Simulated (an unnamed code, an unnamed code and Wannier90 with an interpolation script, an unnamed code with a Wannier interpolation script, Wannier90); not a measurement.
Planning a run of the unnamed code on InP (I-4m2). The input:

```yaml
crystal:
  lattice:
    - [0.0, 2.901195, 2.9643033605]
    - [2.901195, 0.0, 2.9643033605]
    - [2.901195, 2.901195, 0.0]
  atoms:
    - { symbol: In, position: [0.0, 0.0, 0.0] }
    - { symbol: P, position: [0.75, 0.75, 0.75] }
kpoints:
  mp_grid: { grid: [6, 6, 6] }
hamiltonian:
  xc: r2scan
scf:
  occupations: { method: fixed }
gw:
  n_empty_bands: 229
  ecut_chi: 160.0
  qp_bands: [v3, c2]
  screening: { model: contour_deformation }
```

The database entry behind the starting cell differs from later determinations by our own check (0.1 to 0.3 % short, probably kX units), so it need not match the best structure at ambient conditions.

```sh
dft run input.yaml --threads 14 --pin off --max-ram 73728MiB --backend cpu --events-out ev --progress --plain --runs-dir out
```

Q: Estimate wall time and host memory on 14 threads of Arm Neoverse V2, shared host.

It took 3.2 min; on shared hardware allow 95 s to 6.4 min. Peak host memory was 2.6 GiB. The sizes that set the cost: 1267 plane waves a state, 30 irreducible k points, 238 bands summed, 247 plane waves in the screening and 6 SCF cycles.

The screening grows as filled bands × empty bands × pairs of k points, times the square of the screening basis for the matrix.

[Paths, hosts, dates, memory and timing lines, banners, echoed tables and standing remarks are left out of the program output.]

[Logs are printed without paths, hosts, clocks, repeated set-up lines and the standing remarks that a program may print on its own settings, such as how far it seeks lower states.]

[Runs of the session that timed out or met a known fault of the program may be left out.]

[Hosts, paths, dates, database ids (printed as entryN), source tags and the programs' standing remarks are cut or masked in the printed files.]
